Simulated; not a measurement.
**Polarisability and absorbance of two-dimensional MgH2O2 (model structure)**

Wanted: the polarisability per area and the absorbance of a MgH2O2 (model structure) sheet. The cell was made here by substitution or stacking, whether or not such a phase is known.

Calculated with an electronic-structure code; DFT, PBE, plane-wave PAW, default files, scalar-relativistic, independent-particle optical response without local fields.

Most raw output is cut from this account.

### Step 1. The starting structure

The cell holds 5 atoms: 1 Mg, 2 O and 2 H. Cell: a = 3.324 Å, b = 3.324 Å, c = 31.377 Å, α = 90.0°, β = 90.0°, γ = 59.2°. All Ca replaced by Mg in a single layer of CaH2O2. Vacuum lies along c. The height across the vacuum is the one that the program set for its solve, not the one typed.

### Step 2. Relaxation

The structure was built or cut out here, so it is relaxed before any spectrum is computed.

This step: DFT, PBE, plane-wave PAW, default files, scalar-relativistic, relaxation.

Contents of input.yaml:

```yaml
crystal:
  lattice:
    - [3.32395283, 0.0, 0.0]
    - [1.70003209, 2.85631814, 0.0]
    - [0.0, 0.0, 20.14121473]
  atoms:
    - { symbol: Mg, position: [0.32933318, 0.33209018, 0.5] }
    - { symbol: O, position: [0.0, 0.0, 0.55200152] }
    - { symbol: O, position: [0.66142336, 0.66142336, 0.44799848] }
    - { symbol: H, position: [0.91172372, 0.08850572, 0.59405222] }
    - { symbol: H, position: [0.57291764, 0.74969964, 0.40594778] }
  periodic: [true, true, false]
kpoints:
  mp_grid: { grid: [9, 9, 1] }
scf:
  occupations: { method: fermi_dirac, width: 0.05 }
hamiltonian:
  xc: pbe
  pseudopotentials: { kind: paw }
output:
  forces: true
  stress: true
relax:
  f_tol: 0.02
  max_steps: 50
  cell: {}
```

Command:

```sh
> dft run input.yaml --threads 4 --pin off --max-ram 8192MiB --backend cpu --events-out ev --progress --plain --runs-dir out
```

The job ended after 6.7 s (4 threads of AMD EPYC 9R45 (Zen 5), shared host; peak memory 0.62 GiB).

With the open boundary the program solves in a cell lengthened to 31.4 Å along the normal; volumes below are of that cell.

The steps of the relaxation:

```
step  energy less that of the first step (eV)  largest force component (eV/Å)  volume (Å³)
   1                                   0.0000                          4.5876       297.90
   2                                  -0.3840                          0.8691       286.56
   3                                  -0.4319                          0.8362       278.53
   4                                  -0.4427                          0.2413       278.60
   5                                  -0.4595                          0.1310       274.74
   6                                  -0.4598                          0.0051       277.31
  7*                                  -0.4500                          0.0079       277.31
   8                                  -0.4516                          0.0044       275.69
  9*                                  -0.4504                          0.0043       275.69
```

Relaxation steps marked * repeat the geometry before them on a plane-wave basis chosen anew for their cell, so energy and pressure can jump there.

Forces are held to the 2 operations that the run works with; a distortion that breaks them can't arise in this run.

```
cell as run  before  after  change
      a (Å)   3.324  3.185  -4.2 %
      b (Å)   3.324  3.185  -4.2 %
      γ (°)   59.24  60.00  +1.3 %
```

The atoms that moved most (Å, along periodic axes as changes of fractional coordinates times the final cell, across vacuum about the mean position):

```
atom      dx      dy      dz  length
  H5   0.096  -0.138  -0.103   0.198
  H4   0.070  -0.153   0.103   0.198
  O2  -0.068   0.091  -0.014   0.115
  O3  -0.044   0.106   0.014   0.115
 Mg1  -0.054   0.095   0.000   0.109
```

The relaxed structure:

```xyz
5
Lattice="3.1850 -0.0212 0.0000 1.6107 2.7478 0.0000 0.0000 0.0000 31.3773" Properties=species:S:1:pos:R:3
Mg    1.5300    1.0002   10.0706
O    -0.0685    0.0914   11.1043
O     3.1285    1.9090    9.0369
H     3.1162    0.0705   12.0681
H     3.1284    1.9095    8.0731
```

The relaxation ends with a largest force component of 0.0043 eV/Å.

### Step 3. Ground state and bands

The self-consistent density comes first; it also tells whether there is a gap, which decides the occupations and the need for a Drude term.

This step: DFT, PBE, plane-wave PAW, default files, scalar-relativistic, ground state.

The cell differs from the one that the last finished run ended in (c 31.377 → 19.000 Å).

Contents of input.yaml:

```yaml
crystal:
  lattice:
    - [3.1850461998, -0.0212432131, 0.0]
    - [1.6107338602, 2.7478185895, 0.0]
    - [0.0, 0.0, 19.0]
  atoms:
    - { symbol: Mg, position: [0.2951375562, 0.3662858038, 0.5] }
    - { symbol: O, position: [-0.0381750281, 0.0329675357, 0.5544054156] }
    - { symbol: O, position: [0.6284558243, 0.6995983881, 0.4455945844] }
    - { symbol: H, position: [0.9616423071, 0.0330861194, 0.6051328591] }
    - { symbol: H, position: [0.6283372406, 0.6997810529, 0.3948671409] }
kpoints:
  mp_grid: { grid: [10, 10, 1] }
  band_path:
    path:
      - [0.0, 0.0, 0.0]
      - [0.33334639, -0.33334639, 0.0]
      - [0.66665361, 0.33334639, 0.0]
      - [0.5, 0.5, 0.0]
      - [0.0, 0.0, 0.0]
    npoints: 15
scf:
  occupations: { method: fermi_dirac, width: 0.05 }
  n_extra_bands: 9
hamiltonian:
  xc: pbe
  pseudopotentials: { kind: paw }
output:
  forces: true
  stress: true
  populations: true
  write_bands: true
```

Elapsed: 1.3 s, on 4 threads; peak memory 0.53 GiB.

Read-outs, printed or worked out from the files:

```
free energy                  : -3094.0147 eV
Fermi energy                 : -0.9970 eV
gap by band count            : 3.360 eV
electrons                    : 24
symmetry operations          : 2
gap on the k-mesh            : 3.360 eV
gap on the path              : 3.360 eV
least direct gap on the path : 3.360 eV
```

There is a gap, 3.36 eV on the path, so no carriers' term is needed.

The electronic bands at the labelled points (eV, zero at the Fermi level; v1 is the highest filled band, c1 the lowest empty one):

```
          point     v4     v3     v2     v1    c1    c2    c3    c4
              Γ  -2.27  -2.27  -1.73  -1.73  1.63  2.05  3.04  3.94
0.53 of the way  -3.46  -3.28  -2.57  -2.14  3.60  3.69  4.94  5.72
              X  -4.13  -3.24  -3.24  -2.90  6.90  6.91  8.07  8.19
0.53 of the way  -4.19  -3.55  -2.77  -2.05  5.69  6.04  6.73  6.81
             A1  -4.13  -3.24  -3.24  -2.90  6.90  6.91  8.07  8.19
0.53 of the way  -4.15  -3.45  -3.01  -2.36  6.05  6.29  7.05  7.12
              Y  -4.19  -3.56  -2.76  -2.04  5.68  6.03  6.72  6.80
0.47 of the way  -3.40  -2.94  -2.56  -1.90  3.14  3.29  4.47  5.28
              Γ  -2.27  -2.27  -1.73  -1.73  1.63  2.05  3.04  3.94
```

### Step 4. Spectrum

With the density converged, the vertical transitions are summed over the zone.

This step: DFT, PBE, plane-wave PAW, default files, scalar-relativistic, independent-particle optical response without local fields.

input.yaml, the sections that differ from step 3:

```yaml
kpoints:
  mp_grid: { grid: [10, 10, 1] }
scf:
  occupations: { method: fixed }
output:
  optics:
    e_range: [0, 10]
    de: 0.05
    sigma: 0.1
    nscf_kmesh: { grid: [15, 15, 1] }
    bands: { spectra_wanted_up_to: 10 }
# crystal, hamiltonian: as in step 3
```

Wall time 7.9 s (4 threads); peak memory 0.92 GiB; 30 s of CPU time.

This step gave:

* static polarisability along x: 0.6337 Å
* onset (0.5 % absorbance, or the direct gap if higher): 3.362 eV
* strongest absorbance peak: 8.615 eV
* peak absorbance: 2.878 %
* least direct gap on the mesh: 3.362 eV
* bands summed: 30
* spectra valid up to: 14.33 eV
* program's estimate of the k-sum error in Im epsilon: 0.15 %
* electrons in the f-sum: 5.826

The absorbance of the free sheet, E ∥ x or y by photon energy; read off at these points:

```
photon energy (eV)  absorbance of the free sheet, E ∥ x or y (%)
             3.000                                             0
             3.250                                        0.0605
             3.500                                         0.966
             3.750                                         0.798
             4.000                                         0.665
             4.250                                         0.609
             4.500                                         0.715
             4.750                                         0.717
             5.000                                         0.744
             5.250                                         0.659
             5.500                                         0.597
             5.750                                         0.556
             6.000                                         0.533
             6.250                                         0.807
             6.450                                          1.45
             6.500                                          1.44
             6.750                                          1.33
             7.000                                          1.25
             7.250                                          1.20
             7.500                                          1.21
             7.750                                          1.34
             8.000                                          1.02
             8.250                                         0.947
             8.500                                          2.61
             8.600                                          2.87
             8.750                                          2.84
             9.000                                          2.75
             9.250                                          2.60
             9.500                                          2.68
             9.750                                          2.55
            10.000                                          2.72
```

The Im polarisability per area, E ∥ x or y has structure finer than the step of the table below, so its rows give means over 0.5 eV, whole bins alone (the curve runs from 0 to 10 eV). Peaks (eV: height): 3.50: 0.438, 6.45: 0.359, 8.60: 0.541.

Table of Im polarisability per area, E ∥ x or y by photon energy; means over each step:

photon energy (eV), Im polarisability per area, E ∥ x or y (Å) and a bar:
```
      2.5      0.000 
      3.0      0.002 
      3.5      0.326 ####################
      4.0      0.268 ################
      4.5      0.243 ###############
      5.0      0.232 ##############
      5.5      0.173 ###########
      6.0      0.149 #########
      6.5      0.323 ####################
      7.0      0.285 #################
      7.5      0.264 ################
      8.0      0.212 #############
      8.5      0.412 #########################
      9.0      0.490 ##############################
      9.5      0.452 ############################
```

The Re polarisability per area, E ∥ x or y by photon energy:

```
photon energy (eV)  Re polarisability per area, E ∥ x or y (Å)
               0.0                                       0.634
               0.5                                       0.636
               1.0                                       0.643
               1.5                                       0.657
               2.0                                       0.680
               2.5                                       0.720
               3.0                                       0.811
               3.5                                       0.852
               4.0                                       0.627
               4.5                                       0.622
               5.0                                       0.591
               5.5                                       0.608
               6.0                                       0.693
               6.5                                       0.701
               7.0                                       0.634
               7.5                                       0.669
               8.0                                       0.701
               8.5                                       0.962
               9.0                                       0.690
               9.5                                       0.716
              10.0                                       0.888
```

### Step 5. Static response with local fields

A static field by perturbation theory: the induced potential is included, and the Born charges come with it.

This step: DFT, PBE, plane-wave PAW, default files, scalar-relativistic, static field response by perturbation theory with local fields.

Changes to input.yaml since step 4:

```diff
@@ -11,2 +11,3 @@
     - { symbol: H, position: [0.6283372406, 0.6997810529, 0.3948671409] }
+  periodic: [true, true, false]
 kpoints:
@@ -18,8 +19,2 @@
   pseudopotentials: { kind: paw }
-output:
-  optics:
-    e_range: [0, 10]
-    de: 0.05
-    sigma: 0.1
-    nscf_kmesh: { grid: [15, 15, 1] }
-    bands: { spectra_wanted_up_to: 10 }
+dielectric: {}
```

The job ended after 9.6 s (4 threads; peak memory 1.2 GiB; 36 s of CPU time).

This step gave:

```
static polarisability along x : 0.6177 Å
```

Polarisability per area with local fields (Å):

```
0.6177 0.0000 0.0000
0.0000 0.6177 0.0000
0.0000 0.0000 0.2627
```

Diagonal elements. Born, by row:

```
atom  Z*xx (e)  Z*yy (e)  Z*zz (e)
 Mg1     2.075     2.075     0.716
  O2    -1.387    -1.387    -0.385
  O3    -1.387    -1.387    -0.385
  H4      0.35      0.35     0.027
  H5      0.35      0.35     0.027
```

The principal values of the polarisability per area with local fields are 0.2627, 0.6177 and 0.6177 Å.

### Step 6. Summary of results

* gap on the path: 3.36 eV
* least direct gap on the path: 3.36 eV
* static polarisability along x: 0.634 Å
* onset (0.5 % absorbance, or the direct gap if higher): 3.36 eV
* strongest absorbance peak: 8.62 eV
* peak absorbance: 2.88 %
* static polarisability along x (static response with local fields): 0.618 Å

**Reading.** At this level (PBE, independent particles) the MgH2O2 sheet has a static in-plane polarisability of 0.63 Å (0.62 Å with local fields) and absorbs 0.0 % of green light at normal incidence. The gap on the path is direct, 3.36 eV. In the base run the highest peak of the absorbance is 2.9 % of normally incident light, at 8.62 eV (E ∥ x, up to 10 eV). With local fields and the functional's kernel the static response is 0.618 against 0.634 for independent particles (-3 %). In the base spectrum excitons and phonon-assisted transitions are missing, and so are local fields; PBE gaps are as a rule too small, which pulls the onset down and the polarisability up. In the base run ε includes the program's bounded estimate of what the bands above those summed add. In the base run the cell is 19.0 Å high, and the in-plane polarisability is (ε − 1) times that height over 4π; a run in another cell uses its own height.

[Logs are printed without paths, hosts, clocks, repeated set-up lines and the standing remarks that a program may print on its own settings, such as how far it seeks lower states.]

[Hosts, paths, dates, database ids (printed as entryN), source tags and the programs' standing remarks are cut or masked in the printed files.]
